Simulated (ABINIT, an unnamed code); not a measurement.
# Converging GW for Be2C (Fm-3m) in ABINIT, part 2 of 2

Aim: raise bands and screening cutoff together for Be2C (Fm-3m) and follow gap.

ABINIT 10.8.3.22 (patched build); PBE and many-body steps on it, plane waves. Known limits of the many-body steps: not at the basis limit; coarse k mesh.

So far. Step 3 (Screening, 4×4×4 mesh, 14 bands, screening to 76.2 eV): Local fields lower ε∞ by 7 %. On a Γ-centred mesh this coarse the value itself is usually too large, while a short band sum pulls it down. Step 4 (14 bands, 76.2 eV): The gap on the mesh goes from 1.17 eV to 1.56 eV, a correction of +0.39 eV.

The database entry behind the starting cell differs from later determinations by our own check (0.1 to 0.3 % short, probably kX units), so it need not match the best structure at ambient conditions.

### 6. 30 bands, 141.5 eV

This step: G0W0 on PBE, plane waves, norm-conserving pseudopotentials.

The input, run.abi:

```
acell 3*1.0 Angstrom
rprim 
  -0.000000000000 2.165000000000 2.165000000000
  2.165000000000 0.000000000000 2.165000000000
  2.165000000000 2.165000000000 -0.000000000000
ntypat 2
znucl 4 6
natom 3
typat 1 1 2
xred 
  0.250000000000 0.250000000000 0.250000000000
  0.750000000000 0.750000000000 0.750000000000
  0.000000000000 0.000000000000 0.000000000000
pp_dirpath "pseudos"
pseudos "Be.upf, C.upf"
ecut 38
ngkpt 4 4 4
nshiftk 1
shiftk 0 0 0
kptopt 1
chksymbreak 0
istwfk *1
occopt 1
irdwfk 1
optdriver 4
nband 30
gwcalctyp 0
ecutsigx 38
symsigma 1
nkptgw 2
kptgw 
  0.0000000000 0.0000000000 0.0000000000
  0.5000000000 0.5000000000 0.0000000000
bdgw 
  4 9
  5 8
ecuteps 5.2
irdscr 1
ppmodel 1
indata_prefix "in"
outdata_prefix "out"
tmpdata_prefix "tmp"
```

Command:

```console
abinit run.abi > log
```

Numbers of over 12 decimals in the logs are rounded to 6 here.

Log:

```text
.Version 10.8.3.22 of ABINIT. v10.8.2 released Aug 2026.

 Symmetries : space group Fm -3 m (#225); Bravais cF (face-center cubic)
[... echo of the input left out ...]
== DATASET  1 ==================================================================
-   mpi_nproc: 1, omp_nthreads: -1 (-1 if OMP is not activated)

--- !DatasetInfo
iteration_state: {dtset: 1, }
dimensions: {natom: 3, nkpt: 8, mband: 30, nsppol: 1, nspinor: 1, nspden: 1, mpw: 1540, }
cutoff_energies: {ecut:  38.0, pawecutdg:  -1.0, }
electrons: {nelect:   1.20000000E+01, charge:   0.00000000E+00, occopt:   1.00000000E+00, tsmear:   1.00000000E-02, }

 SIGMA: Calculation of the GW corrections

 Based on a program developped by R.W. Godby, V. Olevano, G. Onida, and L. Reining.
 Incorporated in ABINIT by V. Olevano, G.-M. Rignanese, and M. Torrent.
.Using double precision arithmetic ; gwpc =  8

[... cell and pseudopotentials left out ...]
--------------------------------------------------------------------------------

 ==== K-mesh for the wavefunctions ====
 Number of points in the irreducible wedge :     8
[... list of points left out ...]
 Together with 48 symmetry operations and time-reversal symmetry
 yields    64 points in the full Brillouin Zone.

 ==== Q-mesh for screening function ====
 Number of points in the irreducible wedge :     8
[... list of points left out ...]
 Together with 48 symmetry operations and time-reversal symmetry
 yields    64 points in the full Brillouin Zone.

 vcoul_init : cutoff-mode = AUXILIARY_FUNCTION
 q-points for optical limit:   1
     1)      0.000010    0.000020    0.000030
 setmesh: FFT mesh size selected  =    36x   36x   36
          total number of points  =        46656

 Number of electrons calculated from density =   12.0000; Expected =   12.0000
[...]
number of omega for Sigma on real axis              0
 max omega for Sigma on real axis  [eV]           0.00
 zcut for avoiding poles [eV]                     0.10

 EPSILON^-1 parameters (SCR file):
 dimension of the eps^-1 matrix on file             65
 dimension of the eps^-1 matrix used                65
 number of plane-waves for wavefunctions          1471
 number of bands                                    30
 number of q-points in IBZ                           8
 number of frequencies                               2
 number of real frequencies                          1
 number of imag frequencies                          1

 matrix elements of self-energy operator (all in [eV])

 Perturbative Calculation

--- !SelfEnergy_ee
iteration_state: {dtset: 1, }
kpoint     : [   0.000,    0.000,    0.000, ]
spin       : 1
KS_gap     :    4.172
QP_gap     :    5.106
Delta_QP_KS:    0.934
data: !SigmaeeData |
     Band     E0 <VxcDFT>   SigX SigC(E0)      Z dSigC/dE  Sig(E)    E-E0       E
        4   8.015 -15.028 -17.183   2.243   0.806  -0.240 -14.958   0.071   8.085
        5   8.015 -15.028 -17.183   2.243   0.806  -0.240 -14.958   0.071   8.085
        6   8.015 -15.028 -17.183   2.243   0.806  -0.240 -14.958   0.071   8.085
[...]
--- !SelfEnergy_ee
iteration_state: {dtset: 1, }
kpoint     : [   0.500,    0.500,    0.000, ]
spin       : 1
KS_gap     :    5.895
QP_gap     :    6.826
Delta_QP_KS:    0.931
data: !SigmaeeData |
     Band     E0 <VxcDFT>   SigX SigC(E0)      Z dSigC/dE  Sig(E)    E-E0       E
[...]
7   9.189 -11.110  -6.719  -3.739   0.828  -0.208 -10.570   0.540   9.729
        8  13.803 -12.523  -6.887  -4.485   0.821  -0.218 -11.578   0.945  14.747

== END DATASET(S) ==============================================================
================================================================================

 -outvars: echo values of variables after computation  --------
           etotal      0.0000000000E+00
            nband          30
             nkpt           8
          spgroup         225
 [... the other variables as echoed above ...]

 Calculation completed.
```

This step gave:

| Quantity | Value |
| --- | --- |
| G0W0 gap on the points computed | 1.644 eV |
| starting gap on the mesh | 1.174 eV |
| k of the valence top | 0, 0, 0 |
| k of the conduction bottom | 0.5, 0.5, 0 |
| Z at the valence top | 0.806 |
| Z at the conduction bottom | 0.828 |
| least direct G0W0 gap on the computed points | 5.107 eV |

Against G0W0 in ABINIT (4×4×4 mesh, 14 bands, screening to 76.2 eV, Godby-Needs plasmon pole), the gap moves by +0.080 eV.

### 7. Screening, 4×4×4 mesh, 66 bands, screening to 217.7 eV

This step: RPA screening on PBE, plane waves, norm-conserving pseudopotentials.

Edit run.abi of step 6 so:

```diff
@@ -24,17 +24,8 @@
 irdwfk 1
-optdriver 4
-nband 30
-gwcalctyp 0
-ecutsigx 38
-symsigma 1
-nkptgw 2
-kptgw 
-  0.0000000000 0.0000000000 0.0000000000
-  0.5000000000 0.5000000000 0.0000000000
-bdgw 
-  4 9
-  5 8
-ecuteps 5.2
-irdscr 1
-ppmodel 1
+optdriver 3
+nband 66
+ecuteps 8
+inclvkb 2
+awtr 1
+symchi 1
 indata_prefix "in"
```

Command:

```console
abinit run.abi > log
```

Log:

```text
.Version 10.8.3.22 of ABINIT. v10.8.2 released Aug 2026.

 Symmetries : space group Fm -3 m (#225); Bravais cF (face-center cubic)
[... echo of the input left out ...]
== DATASET  1 ==================================================================
-   mpi_nproc: 1, omp_nthreads: -1 (-1 if OMP is not activated)

--- !DatasetInfo
iteration_state: {dtset: 1, }
dimensions: {natom: 3, nkpt: 8, mband: 66, nsppol: 1, nspinor: 1, nspden: 1, mpw: 1540, }
cutoff_energies: {ecut:  38.0, pawecutdg:  -1.0, }
[...]
--------------------------------------------------------------------------------
[... chi0 elements left out ...]
 For q-point:  0.000010 0.000020 0.000030
  dielectric constant =   8.2668
  dielectric constant without local fields =   9.0237

  Average fulfillment of the sum rule on Im[epsilon] for q-point    1 :     77.96  [%]
[... wings left out ...]
  q-point number  2        q = ( 0.250000, 0.000000, 0.000000) [r.l.u.]
--------------------------------------------------------------------------------
[... chi0 elements left out ...]
  Average fulfillment of the sum rule on Im[epsilon] for q-point    2 :     87.72  [%]

 [... 6 further q-points ...]
```

Numbers from this step:

* ε∞ with local fields, on this mesh, along the program's q direction: 8.267
* the same without local fields: 9.024
* plasma frequency: 28.55 eV
* plane waves in the screening matrix: 169

### 8. 66 bands, 217.7 eV

This step: G0W0 on PBE, plane waves, norm-conserving pseudopotentials.

Edit run.abi of step 7 so:

```diff
@@ -24,8 +24,17 @@
 irdwfk 1
-optdriver 3
+optdriver 4
 nband 66
+gwcalctyp 0
+ecutsigx 38
+symsigma 1
+nkptgw 2
+kptgw 
+  0.0000000000 0.0000000000 0.0000000000
+  0.5000000000 0.5000000000 0.0000000000
+bdgw 
+  4 9
+  5 8
 ecuteps 8
-inclvkb 2
-awtr 1
-symchi 1
+irdscr 1
+ppmodel 1
 indata_prefix "in"
```

Command:

```console
abinit run.abi > log
```

Log:

```text
.Version 10.8.3.22 of ABINIT. v10.8.2 released Aug 2026.

 Symmetries : space group Fm -3 m (#225); Bravais cF (face-center cubic)
[... echo of the input left out ...]
== DATASET  1 ==================================================================
-   mpi_nproc: 1, omp_nthreads: -1 (-1 if OMP is not activated)

--- !DatasetInfo
iteration_state: {dtset: 1, }
dimensions: {natom: 3, nkpt: 8, mband: 66, nsppol: 1, nspinor: 1, nspden: 1, mpw: 1540, }
cutoff_energies: {ecut:  38.0, pawecutdg:  -1.0, }
[...]
Band     E0 <VxcDFT>   SigX SigC(E0)      Z dSigC/dE  Sig(E)    E-E0       E
[...]
7   9.189 -11.110  -6.719  -4.083   0.826  -0.211 -10.856   0.254   9.444
        8  13.803 -12.523  -6.887  -4.900   0.819  -0.221 -11.920   0.603  14.405

== END DATASET(S) ==============================================================
================================================================================

 -outvars: echo values of variables after computation  --------
           etotal      0.0000000000E+00
            nband          66
             nkpt           8
          spgroup         225
 [... the other variables as echoed above ...]

 Calculation completed.
```

Numbers from this step:

```
G0W0 gap on the points computed              : 1.774 eV
starting gap on the mesh                     : 1.174 eV
k of the valence top                         : 0, 0, 0
k of the conduction bottom                   : 0.5, 0.5, 0
least direct G0W0 gap on the computed points : 5.186 eV
```

Against G0W0 in ABINIT (4×4×4 mesh, 30 bands, screening to 141.5 eV, Godby-Needs plasmon pole), the gap moves by +0.130 eV.

### 9. The runs together

| run | mesh | bands | screening cutoff (eV) | DFT gap (eV) | gap on the mesh (eV) | direct (eV) | ε∞ used |
| --- | --- | --- | --- | --- | --- | --- | --- |
| 14 bands, 76.2 eV | 4×4×4 | 14 | 76.2 | 1.174 | 1.564 | 5.211 | 8.35 |
| 30 bands, 141.5 eV | 4×4×4 | 30 | 141.5 | 1.174 | 1.644 | 5.107 | 8.26 |
| 66 bands, 217.7 eV | 4×4×4 | 66 | 217.7 | 1.174 | 1.774 | 5.186 | 8.27 |

### 10. What came out

```
14 bands, 76.2 eV  : 1.564 eV
30 bands, 141.5 eV : 1.644 eV
66 bands, 217.7 eV : 1.774 eV
known limits       : not at the basis limit; coarse k mesh
```

In words: From the first rung to the last the gap moves by +0.21 eV. The steps are not yet shrinking, so no limit is drawn. In the G0W0 runs levels were corrected at 2 k points alone, so a gap called «on the mesh» is the least over those, and an edge elsewhere would be missed. The 4×4×4 mesh is coarse for this cell, which bears on the long-range parts of exchange and screening.

[Paths, hosts, dates, memory and timing lines, banners, echoed tables and standing remarks are left out of the program output.]

[Logs are printed without paths, hosts, clocks, repeated set-up lines and the standing remarks that a program may print on its own settings, such as how far it seeks lower states.]

[Runs of the session that timed out or met a known fault of the program may be left out.]

[Hosts, paths, dates, database ids (printed as entryN), source tags and the programs' standing remarks are cut or masked in the printed files.]

[G0W0 gaps are taken among the corrected bands and points alone; a level outside them can change the order at an edge.]

[Where the unnamed code stands beside ABINIT at settings called matched, ABINIT's density can come from a denser mesh and the files from another edition; pairs whose starting gaps differed by over 0.03 eV were left out, so agreement reads better than it is.]
